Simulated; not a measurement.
# Co3W: which magnetic order is lowest

Aim: find out whether Co3W carries moments, and which collinear order costs least.

Method: LDA; plane-wave spin-polarised DFT, collinear, default PAW files, self-consistent single point.

The database entry behind the starting cell is an old determination (1938), so it need not match the best structure at ambient conditions.

**1. Starting point**

The structure is hexagonal, space group P6_3/mmc (No. 194). Conventional cell: a = 5.120 Å, b = 5.120 Å, c = 4.120 Å, α = 90.00°, β = 90.00°, γ = 120.00°. Nearest to Co lie 4 W at 2.53 to 2.56 Å and 8 Co at 2.54 to 2.57 Å. Nearest to W lie 12 Co at 2.53 to 2.56 Å. Farther neighbours are not listed.

**2. Start 1: ferro ++++++**

The first start has every moment pointing the same way.

The input, input.yaml:

```yaml
crystal:
  lattice:
    - [5.12, 0.0, 0.0]
    - [-2.56, 4.4340500674, 0.0]
    - [0.0, 0.0, 4.12]
  atoms:
    - { symbol: Co, position: [0.833, 0.666, 0.25], spin: 2.0 }
    - { symbol: Co, position: [0.167, 0.833, 0.75], spin: 2.0 }
    - { symbol: Co, position: [0.334, 0.167, 0.25], spin: 2.0 }
    - { symbol: Co, position: [0.167, 0.334, 0.75], spin: 2.0 }
    - { symbol: Co, position: [0.833, 0.167, 0.25], spin: 2.0 }
    - { symbol: Co, position: [0.666, 0.833, 0.75], spin: 2.0 }
    - { symbol: W, position: [0.3333333333, 0.6666666667, 0.25] }
    - { symbol: W, position: [0.6666666667, 0.3333333333, 0.75] }
magnetization:
  spin_polarized: true
kpoints:
  mp_grid: { grid: [10, 10, 12] }
hamiltonian:
  xc: lda
scf:
  occupations: { method: fermi_dirac, width: 0.1 }
  lower_state_search: "off"
checkpoint:
  write: ground.run
  compress: false
  write_wavefunctions: false
  write_every: 100000
```

Command:

```
> dft run input.yaml --threads 4 --pin off --max-ram 8192MiB --backend cpu --events-out ev --progress --plain --runs-dir out
```

Numbers of over 12 decimals in the logs are rounded to 6 here.

Log:

```text
Engine: dft, x86_64-unknown-linux-gnu
Pseudopotentials: kind: paw
Pseudopotential: Co, paw, valence charge 17, recommended cutoff 420 eV (normal), Co.paw
Pseudopotential: W, paw, valence charge 14, recommended cutoff 420 eV (normal), W.paw
Functional definition: SPW92
  exchange = slater_x
  correlation = pw_c
Crystal: 8 atoms, lattice volume = 93.534 Å³
Basis set: ecut = 420 eV, 1843 PW (Γ)
Bands: 86, of which v1, the nominal top of the filled ones, is band 65 counted from 1 (64 counted from 0)
Symmetry: 24 space group operations
Space group: P63/mmc (ITA 194), of the structure as read, at distance tolerance 4.5e-5 Å
Magnetic group: BNS 194.263 (UNI 1493), of the structure as read, at distance tolerance 4.5e-5 Å
k-points: 98 of 1200
Non-local potential: Co, projectors of the file, l = 0: 3, l = 1: 2, l = 2: 3, l = 3: 1
Non-local potential: W, projectors of the file, l = 0: 3, l = 1: 2, l = 2: 2, l = 3: 1
PAW form: soft (Blöchl's): semilocal exchange-correlation on the pseudo side does not see the compensation charge
PAW frozen core: Co, regenerated for the run's functional, and the local potential with it (the file was generated under x = pbe(κ = 0.804, μ = 0.219515), c = pbe(β = 0.066725))
PAW frozen core: W, regenerated for the run's functional, and the local potential with it (the file was generated under x = pbe(κ = 0.804, μ = 0.219515), c = pbe(β = 0.066725))
PAW one-centre angular grid: Co, 590 points (default); XC on 64 Gauss nodes
PAW one-centre angular grid: W, 590 points (default); XC on 64 Gauss nodes
Initial density: superposition of atomic densities (chi_scale 0.1, normalization cell)
Starting moments: Σ|m| = 12 μB on 6 of 8 sites
Initial wavefunctions: pseudopotential atomic-orbital guess
Functional: x = slater, c = lda
SCF iter   1: F=—  HF=-50637.811051 eV  |F-HF|=—  |Δ(HF+E_count)|=         —  Δρ=1.28e-1 (↑1.07e-1 ↓1.28e-1)  dr2=1.21e1  dr2_m=1.04e1  M=4.086 μB ∫|m|=6.170 μB  β_m=0.30  ethr=3.10e-3  ⟨swp⟩=5.6  Hψ=52758  notcnv=0  defer=234
preconditioner: auto → Kerker (q_TF=auto, 2.882 Å⁻¹)  [metal: Δε(μ)=0.002 eV  Ē_g=7.876 eV  σ=0.100 eV  W_gap=0.00  n_scr=32 (ndim 8)  ℏωp=31.2 eV  f_vac=0.000  D(μ)=6.89/eV (n_scr^D=70)]
spin=Collinear: Kerker preconditioning applied to the charge; magnetization (m = ρ↑ − ρ↓) channel mixes plain (no charge-response kernel on spin).
SCF iter   2: F=—  HF=-50637.166501 eV  |F-HF|=—  |Δ(HF+E_count)|=   6.45e-1  Δρ=1.02e-1 (↑1.02e-1 ↓6.41e-2)  dr2=3.16e0  dr2_m=5.32e0  M=4.106 μB ∫|m|=6.116 μB  β_m=0.30  ethr=3.10e-3  ⟨swp⟩=2.0  Hψ=21645  notcnv=0  defer=1207
SCF iter   3: F=—  HF=-50636.868157 eV  |F-HF|=—  |Δ(HF+E_count)|=   2.98e-1  Δρ=6.85e-2 (↑6.46e-2 ↓6.85e-2)  dr2=1.39e0  dr2_m=3.61e0  M=3.650 μB ∫|m|=5.685 μB  β_m=0.30  ethr=2.43e-3  ⟨swp⟩=2.1  Hψ=24411  notcnv=0  defer=1207
SCF iter   4: F=—  HF=-50636.876322 eV  |F-HF|=—  |Δ(HF+E_count)|=   8.17e-3  Δρ=5.35e-2 (↑5.35e-2 ↓4.29e-2)  dr2=2.30e-1  dr2_m=1.97e0  M=3.616 μB ∫|m|=5.533 μB  β_m=0.30  ethr=1.07e-3  ⟨swp⟩=2.4  Hψ=25331  notcnv=0  defer=1148
SCF iter   5: F=—  HF=-50637.024005 eV  |F-HF|=—  |Δ(HF+E_count)|=   1.48e-1  Δρ=4.73e-2 (↑4.10e-2 ↓4.73e-2)  dr2=9.91e-2  dr2_m=1.66e0  M=3.145 μB ∫|m|=5.068 μB  β_m=0.30  ethr=1.77e-4  ⟨swp⟩=2.0  Hψ=22749  notcnv=0  defer=1148
SCF iter   6: F=—  HF=-50637.125137 eV  |F-HF|=—  |Δ(HF+E_count)|=   1.01e-1  Δρ=3.76e-2 (↑3.59e-2 ↓3.76e-2)  dr2=2.34e-3  dr2_m=1.16e0  M=2.932 μB ∫|m|=4.774 μB  β_m=0.30  ethr=7.62e-5  ⟨swp⟩=2.0  Hψ=24390  notcnv=0  defer=1148
SCF iter   7: F=—  HF=-50637.201466 eV  |F-HF|=—  |Δ(HF+E_count)|=   7.63e-2  Δρ=3.41e-2 (↑3.01e-2 ↓3.41e-2)  dr2=1.91e-2  dr2_m=8.83e-1  M=2.694 μB ∫|m|=4.469 μB  β_m=0.30  ethr=1.80e-6  ⟨swp⟩=2.5  Hψ=28930  notcnv=0  defer=1148
SCF iter   8: F=—  HF=-50637.254073 eV  |F-HF|=—  |Δ(HF+E_count)|=   5.26e-2  Δρ=2.76e-2 (↑2.72e-2 ↓2.76e-2)  dr2=6.98e-4  dr2_m=6.44e-1  M=2.531 μB ∫|m|=4.220 μB  β_m=0.30  ethr=1.80e-6  ⟨swp⟩=2.0  Hψ=28140  notcnv=0  defer=1148
SCF iter   9: F=—  HF=-50637.292622 eV  |F-HF|=—  |Δ(HF+E_count)|=   3.85e-2  Δρ=2.37e-2 (↑2.36e-2 ↓2.37e-2)  dr2=6.61e-4  dr2_m=4.80e-1  M=2.384 μB ∫|m|=3.990 μB  β_m=0.30  ethr=5.37e-7  ⟨swp⟩=2.0  Hψ=27171  notcnv=0  defer=1148
SCF iter  10: F=—  HF=-50637.321059 eV  |F-HF|=—  |Δ(HF+E_count)|=   2.84e-2  Δρ=2.05e-2 (↑2.05e-2 ↓2.04e-2)  dr2=5.94e-5  dr2_m=3.58e-1  M=2.263 μB ∫|m|=3.786 μB  β_m=0.30  ethr=5.08e-7  ⟨swp⟩=2.0  Hψ=28924  notcnv=0  defer=1148
[...]
spin-set hold released at iteration 10 (site moments contracting): the magnetisation degrees of freedom join the quasi-Newton model from the next iteration; the mixer history was flushed
[...]
SCF iter  15: F=—  HF=-50637.431708 eV  |F-HF|=—  |Δ(HF+E_count)|=   5.96e-3  Δρ=1.14e-3 (↑1.14e-3 ↓1.03e-3)  dr2=4.57e-5  dr2_m=1.00e-3  M=0.723 μB ∫|m|=1.092 μB  β_m=0.90  ethr=4.57e-8  ⟨swp⟩=3.7  Hψ=40152  notcnv=0  defer=1110
SCF iter  16: F=—  HF=-50637.433825 eV  |F-HF|=—  |Δ(HF+E_count)|=   2.12e-3  Δρ=5.85e-4 (↑3.55e-4 ↓5.85e-4)  dr2=5.27e-5  dr2_m=1.81e-4  M=0.331 μB ∫|m|=0.485 μB  β_m=0.95  ethr=3.52e-8  ⟨swp⟩=3.3  Hψ=36510  notcnv=0  defer=1110
SCF iter  17: F=—  HF=-50637.434131 eV  |F-HF|=—  |Δ(HF+E_count)|=   3.06e-4  Δρ=2.60e-4 (↑2.60e-4 ↓2.14e-4)  dr2=4.98e-6  dr2_m=4.71e-5  M=0.185 μB ∫|m|=0.274 μB  β_m=0.97  ethr=3.52e-8  ⟨swp⟩=3.0  Hψ=33336  notcnv=0  defer=1110
SCF iter  18: F=—  HF=-50637.434221 eV  |F-HF|=—  |Δ(HF+E_count)|=   9.03e-5  Δρ=1.99e-4 (↑1.99e-4 ↓7.38e-5)  dr2=1.68e-5  dr2_m=1.39e-5  M=0.104 μB ∫|m|=0.154 μB  β_m=0.85  ethr=3.83e-9  ⟨swp⟩=3.0  Hψ=35670  notcnv=0  defer=1110
SCF iter  19: F=—  HF=-50637.434243 eV  |F-HF|=—  |Δ(HF+E_count)|=   2.15e-5  Δρ=1.02e-4 (↑1.02e-4 ↓6.39e-5)  dr2=1.51e-6  dr2_m=5.80e-6  M=0.067 μB ∫|m|=0.100 μB  β_m=0.93  ethr=3.83e-9  ⟨swp⟩=2.7  Hψ=30868  notcnv=0  defer=1110
SCF iter  20: F=—  HF=-50637.434257 eV  |F-HF|=—  |Δ(HF+E_count)|=   1.41e-5  Δρ=4.32e-5 (↑2.15e-5 ↓4.32e-5)  dr2=3.30e-7  dr2_m=8.85e-7  M=0.027 μB ∫|m|=0.040 μB  β_m=0.96  ethr=1.16e-9  ⟨swp⟩=3.0  Hψ=35521  notcnv=0  defer=1110
SCF iter  21: F=—  HF=-50637.434259 eV  |F-HF|=—  |Δ(HF+E_count)|=   2.34e-6  Δρ=1.69e-5 (↑4.36e-6 ↓1.69e-5)  dr2=1.26e-7  dr2_m=9.13e-8  M=0.008 μB ∫|m|=0.013 μB  β_m=0.98  ethr=2.54e-10  ⟨swp⟩=3.0  Hψ=35474  notcnv=0  defer=1110
iter 22 did not close the SCF: its close was put off for a magnetic moment that had not settled (scf_convergence_deferred on its scf_iter line)
SCF iter  22: F=-50637.434259 eV  HF=-50637.434259 eV  |F-HF|=6.73e-8  |Δ(HF+E_count)|=   2.57e-7  Δρ=5.92e-6 (↑5.92e-6 ↓4.18e-6)  dr2=7.25e-8  dr2_m=6.74e-10  M=0.001 μB ∫|m|=0.001 μB  β_m=0.83  ethr=7.69e-11  ⟨swp⟩=3.1  Hψ=41801  notcnv=0
SCF iter  23: F=-50637.434259 eV  HF=-50637.434259 eV  |F-HF|=1.88e-9  |Δ(HF+E_count)|=   4.21e-9  Δρ=9.61e-7 (↑9.61e-7 ↓7.85e-7)  dr2=2.11e-9  dr2_m=1.10e-11  M=0.000 μB ∫|m|=0.000 μB  ethr=5.57e-11  ⟨swp⟩=1.0  Hψ=36633  notcnv=0
WARN: the starting moments were not kept: the SCF closed with an absolute magnetisation of 1.0e-4 μB, where they sum to 12 μB in size (6 sites). That is at most 0.1 of that sum. Measured as dr2_m measures the in/out step, that magnetisation stands 3.2e-9 eV from none, at or under the dr2_threshold of 1.0e-7 eV: it is no larger than a step whose dr2_m would equal this threshold. The system may hold no moment; this SCF [...]
SCF 1 converged in 23 iterations: F = -50637.434259 eV  dr2 = 2.11e-9
  greatest PAW one-centre occupation: 1.001 electrons in one spin orbital (limit 2), on the Co atom at site 5 (counted from 0), in its partial waves of l = 1
SCF converged after 23 iterations
Magnetization: 0.0001 μB (65.0000 up, 65.0000 down)
Absolute magnetization: 0.0001 μB (∫|ρ↑−ρ↓|, with the PAW one-centre terms)
Spin contamination: 0.0000 ħ² per cell (⟨S²⟩ above its minimum at these occupations)
Per-site moments (μB) at R_I (Å): [(1.3857070783442168e-5, 1.045132), (1.3857070783190439e-5, 1.045132), (1.3857070783541529e-5, 1.045132), (1.3857070783693617e-5, 1.045132), (1.3857070783732525e-5, 1.045132), (1.385707078349126e-5, 1.045132), (-5.176620258689307e-6, 1.045132), (-5.176620258718637e-6, 1.045132)]
Free energy (F): -50637.434259 eV
Harris-Foulkes:  -50637.434259 eV  (|F-HF|=1.88e-9)
Internal energy: -50637.160254 eV  (E = F + TS)
E sigma→0 (E₀):  -50637.297257 eV
Entropy (-TS):   -0.274005 eV (-34.251 meV/atom)
Fermi energy:    20.250771 eV
--- Per-component energies (eV) ---
  E_band       = -1504.919648
  E_kinetic    = 3636.863184
  E_local      = -18623.969613  (includes V_loc(G=0)·N_el)
  E_nonlocal   = 2758.314981
  E_hartree    = 7812.227616
  E_xc         = -1480.154388
  E_vxc        = -1711.365345  (∫ρ·V_xc dr)
  E_paw        = -25328.915452  (= ΣΔE_a)
  E_vpaw       = -3189.225038  (= ΣTr[D̂ρ^β])
  E_aug_tail   = 0.000036  (compensation charges beyond the density's cutoff)
  E_ewald      = -19414.602427
  E_core_change = 3.075810  (= ΣΔE_core)
  E_smearing   = -0.274005  (= −TS)
  E_closure    = -0.000000  (closes the sum)
  Σ components = -50637.434259   (vs F -50637.434259, Δ=0.00e0)
```

Run time: 43 s. Hardware: 4 threads of Intel Xeon Platinum 8488C (Sapphire Rapids), shared host; peak memory 1.3 GiB; 2.7 min of CPU time.

The column dr2 measures how far the density is from self-consistency, as an energy; F and HF (Harris–Foulkes) agree once it is small.

The site moment vanishes on all atoms.

The run ends non-magnetic by the rule used here (no moment over 0.15 μB; the largest is 0.000).

**3. Order 2, typed as antiferro q=(1/2,1/2,0) +−+−+−−+−+−+**

Wavevectors q are in fractions of the reciprocal vectors of the first cell as typed.

Now an order with opposed moments, at the same cutoff and smearing.

This order needs a doubled cell of 16 atoms.

The input, input.yaml:

```yaml
crystal:
  lattice:
    - [10.24, 0.0, 0.0]
    - [2.56, 4.4340500674, 0.0]
    - [0.0, 0.0, 4.12]
  atoms:
    - { symbol: Co, position: [0.0835, 0.666, 0.25], spin: 2.0 }
    - { symbol: Co, position: [0.5835, 0.666, 0.25], spin: -2.0 }
    - { symbol: Co, position: [0.667, 0.833, 0.75], spin: 2.0 }
    - { symbol: Co, position: [0.167, 0.833, 0.75], spin: -2.0 }
    - { symbol: Co, position: [0.0835, 0.167, 0.25], spin: 2.0 }
    - { symbol: Co, position: [0.5835, 0.167, 0.25], spin: -2.0 }
    - { symbol: Co, position: [0.9165, 0.334, 0.75], spin: -2.0 }
    - { symbol: Co, position: [0.4165, 0.334, 0.75], spin: 2.0 }
    - { symbol: Co, position: [0.333, 0.167, 0.25], spin: -2.0 }
    - { symbol: Co, position: [0.833, 0.167, 0.25], spin: 2.0 }
    - { symbol: Co, position: [0.9165, 0.833, 0.75], spin: -2.0 }
    - { symbol: Co, position: [0.4165, 0.833, 0.75], spin: 2.0 }
    - { symbol: W, position: [0.8333333333, 0.6666666667, 0.25] }
    - { symbol: W, position: [0.3333333333, 0.6666666667, 0.25] }
    - { symbol: W, position: [0.1666666667, 0.3333333333, 0.75] }
    - { symbol: W, position: [0.6666666667, 0.3333333333, 0.75] }
magnetization:
  spin_polarized: true
kpoints:
  mp_grid: { grid: [5, 10, 12] }
hamiltonian:
  xc: lda
scf:
  occupations: { method: fermi_dirac, width: 0.1 }
  lower_state_search: "off"
checkpoint:
  write: ground.run
  compress: false
  write_wavefunctions: false
  write_every: 100000
```

Log:

```text
[...]
Crystal: 16 atoms, lattice volume = 187.067 Å³
Basis set: ecut = 420 eV, 3669 PW (Γ)
Bands: 171, of which v1, the nominal top of the filled ones, is band 130 counted from 1 (129 counted from 0)
Symmetry: 8 space group operations
[...]
k-points: 126 of 600
[...]
Starting moments: Σ|m| = 24 μB on 12 of 16 sites
Starting magnetic order: antiferromagnet; a translation exchanges its spin sublattices: spin-degenerate at every k-point
[...]
SCF iter   1: F=—  HF=-101275.725577 eV  |F-HF|=—  |Δ(HF+E_count)|=         —  Δρ=1.12e-1 (↑1.12e-1 ↓1.12e-1)  dr2=2.35e1  dr2_m=1.86e1  M=0.000 μB ∫|m|=11.449 μB  β_m=0.30  ethr=3.10e-3  ⟨swp⟩=4.2  Hψ=64415  notcnv=0  defer=1448
[...]
SCF iter  27: F=-101274.868518 eV  HF=-101274.868518 eV  |F-HF|=1.16e-10  |Δ(HF+E_count)|=  2.18e-10  Δρ=3.34e-7 (↑3.34e-7 ↓3.34e-7)  dr2=1.73e-10  dr2_m=1.21e-10  M=0.000 μB ∫|m|=0.000 μB  ethr=1.17e-12  ⟨swp⟩=1.0  Hψ=49180  notcnv=0
[...]
SCF 1 converged in 27 iterations: F = -101274.868518 eV  dr2 = 1.73e-10
[...]
SCF converged after 27 iterations
Magnetization: 0.0000 μB (130.0000 up, 130.0000 down)
Absolute magnetization: 0.0000 μB (∫|ρ↑−ρ↓|, with the PAW one-centre terms)
[...]
Per-site moments (μB) at R_I (Å): [(-1.5834517115648503e-6, 1.045132), (1.5834517115648503e-6, 1.045132), (-4.889389061738267e-6, 1.045132), (4.889389061738268e-6, 1.045132), (-1.583451711641987e-6, 1.045132), (1.5834517116419851e-6, 1.045132), (1.583451711580855e-6, 1.045132), (-1.5834517115808546e-6, 1.045132), (4.889389061825617e-6, 1.045132), (-4.889389061825618e-6, 1.045132), (1.5834517115341246e-6, 1.045132), (-1.5834517115341257e-6, 1.045132), (3.3051177715478495e-7, 1.045132), (-3.305117771547853e-7, 1.045132), (-3.3051177718686987e-7, 1.045132), (3.305117771868693e-7, 1.045132)]
Free energy (F): -101274.868518 eV
[...]
Internal energy: -101274.320508 eV  (E = F + TS)
E sigma→0 (E₀):  -101274.594513 eV
Entropy (-TS):   -0.548011 eV (-34.251 meV/atom)
Fermi energy:    20.250762 eV
[...]
```

It took 2.4 min on 4 threads; peak memory 4.2 GiB; 9.6 min of CPU time.

The site moment vanishes on all atoms.

The run ends non-magnetic by the rule used here (no moment over 0.15 μB; the largest is 0.000).

**4. Summary of results**

```
lowest state found        : non-magnetic
starts that kept a moment : 0 of 2
```

**Reading.** None of the 2 starts keeps a moment, so these runs find no magnetism at this level; orders in larger cells may still exist. The runs' energies spread over under 0.001 meV an atom.

To bear in mind: Only free energies at a smearing of 0.1 eV are compared; with states at the Fermi level the differences shift at zero width. Only 1 distinct collinear end states were compared; further patterns, canted and longer-period orders are not in the ranking. The cell is a database entry; whether it is the phase that this substance takes at low temperature was not checked, so the results belong to this structure alone. The program's own search for lower states was off in the run that this rests on.

[Logs and program files are shortened in this print: banners, set-up blocks, solver, clock and traceback lines can be left out without a mark of their own.]

[Logs are printed without paths, hosts, clocks, repeated set-up lines and the standing remarks that a program may print on its own settings, such as how far it seeks lower states.]

[Hosts, paths, dates, database ids (printed as entryN), source tags and the programs' standing remarks are cut or masked in the printed files.]

[Where a cell is said to come from a database of computed structures, the database is the Materials Project.]
